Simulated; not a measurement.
Related calculations, starting from BaNaLaWO6 (F-43m).

```cif
data_structure
_symmetry_space_group_name_H-M 'P 1'
_symmetry_Int_Tables_number 1
_cell_length_a 6.1147
_cell_length_b 6.1147
_cell_length_c 6.1147
_cell_angle_alpha 60.000
_cell_angle_beta 60.000
_cell_angle_gamma 60.000
_cell_volume 161.66
loop_
_atom_site_label
_atom_site_type_symbol
_atom_site_fract_x
_atom_site_fract_y
_atom_site_fract_z
_atom_site_occupancy
Na1 Na 0.75000 0.75000 0.75000 1
Ba2 Ba 0.25000 0.25000 0.25000 1
La3 La 0.00000 0.00000 0.00000 1
W4 W 0.50000 0.50000 0.50000 1
O5 O 0.72448 0.27552 0.27552 1
O6 O 0.27552 0.72448 0.72448 1
O7 O 0.72448 0.72448 0.27552 1
O8 O 0.27552 0.27552 0.72448 1
O9 O 0.27552 0.72448 0.27552 1
O10 O 0.72448 0.27552 0.72448 1
```

The cell is the Materials Project's (PBE, PBE+U or r2SCAN) relaxed one; the ions were relaxed with PBE or PBE+U in the database cell. Spin-orbit coupling is left out unless a run names it.

Gaps on one mesh (2×2×2 mesh, 674 empty bands, screening to 150 eV, PAW set soft_1 files) as the start is changed. Program: an electronic-structure code.

```tsv
run	U (eV)	start gap (eV)	G0W0 gap (eV)
PBE	0	2.494	3.665
PBE+U(La-f,2)	2	2.470	3.647
PBE+U(La-f,8)	8	2.425	3.597
```

**Question.** Fit the last column against U by a straight line and predict the withheld run, PBE+U(La-f,5) (U = 5). How good is the prediction?

Least squares: the means are x = 3.333 and y = 3.636 eV; Σ(x − x̄)(y − ȳ) = -0.2925 and Σ(x − x̄)² = 34.67, so the slope is -0.008437.

G0W0: 3.665 −0.00844 x eV, with an r.m.s. residual of 0.001 eV. It predicts 3.622 eV; the run gave 3.620 eV, a miss of −0.002 eV, 3 % of the range of the series. The prediction is good.

The slopes are -0.008 (start) and -0.008 (G0W0) eV per unit.

Limits: not at the basis limit; f levels unsure; no spin-orbit coupling; coarse k mesh.

Measured cost of this study's runs, whether or not they are used above (G0W0, BaNaLaWO6, 10 atoms, k-mesh 2×2×2, cutoff 420 eV, 674 empty bands, screening cutoff 150 eV, contour deformation), all on 1 × NVIDIA H100 80GB HBM3 (shared by up to 6 runs) with 2 threads of AMD EPYC 7R13 (Zen 3), shared host:

| level | runs | wall time |
| --- | --- | --- |
| PBE | 1 | 19 s |
| PBE+U | 3 | 14 to 22 s each |

[Paths, hosts, dates, memory and timing lines, banners, echoed tables and standing remarks are left out of the program output.]

[Logs are printed without paths, hosts, clocks, repeated set-up lines and the standing remarks that a program may print on its own settings, such as how far it seeks lower states.]

[Runs of the session that timed out or met a known fault of the program may be left out.]

[Cells called generated may have been cut or substituted from an entry of the Crystallography Open Database or the Materials Project.]

[Hosts, paths, dates, database ids (printed as entryN), source tags and the programs' standing remarks are cut or masked in the printed files.]
